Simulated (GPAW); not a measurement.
## How the form of the self-energy moves the gap of Tellurium (P3_121, 3 atoms a cell)

Aim: compare treatments of exchange, screening and correlation for the gap of Tellurium (P3_121, 3 atoms a cell).

Calculated with GPAW 26.7.0; PBE and many-body steps on it, plane waves.

This is a report of a sequence of runs, with most program output left out.

The database entry behind the starting cell differs from later determinations by our own check (inner coordinate of an old entry), so it need not match the best structure at ambient conditions.

## (1) Starting point

Symmetry: P3_121, No. 152, trigonal system. Conventional cell: a = 4.454 Å, b = 4.454 Å, c = 5.924 Å, α = 90.00°, β = 90.00°, γ = 120.00°. Nearest to Te lie 2 Te at 2.86 Å.

Structure file:

```
Te
1.0
     4.45400    0.00000    0.00000
    -2.22700    3.85728    0.00000
     0.00000    0.00000    5.92400
Te
3
Direct
  0.26900 0.00000 0.33333
  0.00000 0.26900 0.66667
  0.73100 0.73100 0.00000
```

The cell and positions come from the Crystallography Open Database and are kept as given unless a step says otherwise. Spin-orbit coupling is left out unless a step names it.

## (2) Empty states on the mesh, 3×3×4 mesh, 131 bands

This step: GPAW 26.7.0; DFT, PBE, plane waves, PAW.

The sums over transitions need many empty states on a uniform mesh; this step solves for them.

run.py

```python
import json
import numpy as np
from gpaw.mpi import world
from gpaw import GPAW

calc = GPAW('gs.gpw').fixed_density(kpts={'size': (3, 3, 4), 'gamma': True},
    nbands=152,
    convergence={'bands': 131},
    txt='nscf.txt')
calc.write('full.gpw', mode='all')
res = {}
kpts = calc.get_ibz_k_points()
res['kpts'] = kpts
res['eigenvalues'] = [calc.get_eigenvalues(kpt=k) for k in range(len(kpts))]
res['n_electrons'] = calc.get_number_of_electrons()

if world.rank == 0:
    with open('result.json', 'w') as f:
        json.dump(res, f, default=lambda x: x.tolist())
```

Started as:

```
$ mpirun -n 4 gpaw python run.py
```

Elapsed: 41 s, on 4 MPI ranks of Intel Xeon Platinum 8259CL at 2.50GHz (Skylake/Cascade Lake), shared host; peak memory 0.83 GiB; 2.7 min of CPU time.

This step gave:

```
gap                                                           : 0.1680 eV
k of the valence top                                          : 0.3333, 0.3333, 0.5
k of the conduction bottom                                    : 0.3333, 0.3333, 0.5
least direct gap                                              : 0.1680 eV
k points computed                                             : 14
lowest point of the top converged band, above the valence top : 55.4345 eV
```

On this mesh the gap is 0.168 eV.

## (3) G0W0, Godby-Needs plasmon pole

Now the one-shot GW correction: screening in the RPA, then the self-energy of the levels asked for.

This step: G0W0 with a vertex from the rALDA kernel on PBE, plane waves, PAW.

run.py

```python
import json
import numpy as np
from gpaw.mpi import world
from gpaw.response.g0w0 import G0W0

gw = G0W0('full.gpw',
    filename='gw',
    kpts=[0, 13],
    bands=(7, 11),
    ecut=65,
    nbands=121,
    integrate_gamma='WS',
    ppa=True,
    xc='rALDA',
    fxc_mode=None,
    fxc_modes=['GWP', 'GWS', 'GWG'],
    do_GW_too=True)
gw.calculate()
res = {mode: {k: v for k, v in r.items() if k != 'sigma_eskwn'}
       for mode, r in gw.all_results.items()}

if world.rank == 0:
    with open('result.json', 'w') as f:
        json.dump(res, f, default=lambda x: x.tolist())
```

Started as:

```
$ mpirun -n 4 gpaw python run.py
```

The job ended after 6.2 min (4 MPI ranks; peak memory 3.6 GiB).

Numbers from this step:

- gap with the vertex in the polarisability: 0.3681 eV
- gap with the vertex in the self-energy: 0.4069 eV
- gap with the vertex in both: 0.3884 eV
- G0W0 gap on the points computed: 0.3831 eV
- least direct G0W0 gap on the computed points: 0.3831 eV
- Z at the valence top: 0.7743
- Z at the conduction bottom: 0.7769
- starting gap on the mesh: 0.1680 eV
- k of the valence top: 0.3333, 0.3333, 0.5
- k of the conduction bottom: 0.3333, 0.3333, 0.5

The gap on the mesh goes from 0.17 eV to 0.38 eV, a correction of +0.22 eV.

## (4) G0W0 with rALDA vertex

Changes to run.py since step 3:

```diff
@@ -9,4 +9,4 @@
     bands=(7, 11),
-    ecut=65,
-    nbands=121,
+    ecut=39,
+    nbands=56,
     integrate_gamma='WS',
@@ -14,5 +14,3 @@
     xc='rALDA',
-    fxc_mode=None,
-    fxc_modes=['GWP', 'GWS', 'GWG'],
-    do_GW_too=True)
+    fxc_mode='GWG')
 gw.calculate()
```

Started as:

```
$ mpirun -n 4 gpaw python run.py
```

Run time: 91 s. Hardware: 4 MPI ranks; peak memory 2 GiB; 6 min of CPU time.

This step gave:

```
quasiparticle gap on the points computed              : 0.3439 eV
least direct quasiparticle gap on the computed points : 0.3439 eV
Z at the valence top                                  : 0.7868
Z at the conduction bottom                            : 0.7894
starting gap on the mesh                              : 0.1680 eV
k of the valence top                                  : 0.3333, 0.3333, 0.5
k of the conduction bottom                            : 0.3333, 0.3333, 0.5
```

Against G0W0 in GPAW (3×3×4 mesh, 121 bands, screening to 65 eV, Godby-Needs plasmon pole), the gap moves by −0.039 eV.

## (5) The runs together

Times are wall times on 4 MPI ranks of Intel Xeon Platinum 8259CL at 2.50GHz (Skylake/Cascade Lake), shared host, good to a factor of about two.

| run | mesh | bands | screening cutoff (eV) | DFT gap (eV) | gap on the mesh (eV) | direct (eV) | time |
| --- | --- | --- | --- | --- | --- | --- | --- |
| G0W0, Godby-Needs plasmon pole | 3×3×4 | 121 | 65 | 0.168 | 0.383 | 0.383 | 6.2 min |
| G0W0 with rALDA vertex | 3×3×4 | 56 | 39 | 0.168 | 0.344 | 0.344 | 91 s |

## (6) Results

| Property | Result |
| --- | --- |
| G0W0, Godby-Needs plasmon pole | 0.383 eV |
| G0W0 with rALDA vertex | 0.344 eV |
| known limits | not at the basis limit; model gap, bands may invert with spin-orbit coupling; no spin-orbit coupling; coarse k mesh |

**Reading.** G0W0 with rALDA vertex: −0.039 eV against G0W0, Godby-Needs plasmon pole, at other bands or cutoff, so not like for like. With the rALDA kernel as a vertex the gap is 0.37 eV (in the polarisability), 0.41 eV (in the self-energy) and 0.39 eV (in both), against 0.38 eV without. Bands and cutoff are finite, so the gap is not at the basis limit. The miss can reach some tenths of an eV and take either sign; the mesh is an error of its own. These stock PAW sets were not made for GW; the filled d or f shell of Te lies in the frozen core, which bears on start and correction. In the G0W0 runs levels were corrected at 2 k points alone, so a gap called «on the mesh» is the least over those, and an edge elsewhere would be missed. The 3×3×4 mesh is coarse for this cell, which bears on the long-range parts of exchange and screening. Mesh or cutoff lie under what a gap needs, so these runs test behaviour and cost; their gaps are not to be quoted. With atoms this heavy and so narrow a gap, spin-orbit coupling can invert the bands. These scalar-relativistic gaps are then model values, not to be set against experiment, and a spin-orbit change taken from DFT can't simply be added.

[Paths, hosts, dates, memory and timing lines, banners, echoed tables and standing remarks are left out of the program output.]

[Logs are printed without paths, hosts, clocks, repeated set-up lines and the standing remarks that a program may print on its own settings, such as how far it seeks lower states.]

[Runs of the session that timed out or met a known fault of the program may be left out.]

[Hosts, paths, dates, database ids (printed as entryN), source tags and the programs' standing remarks are cut or masked in the printed files.]
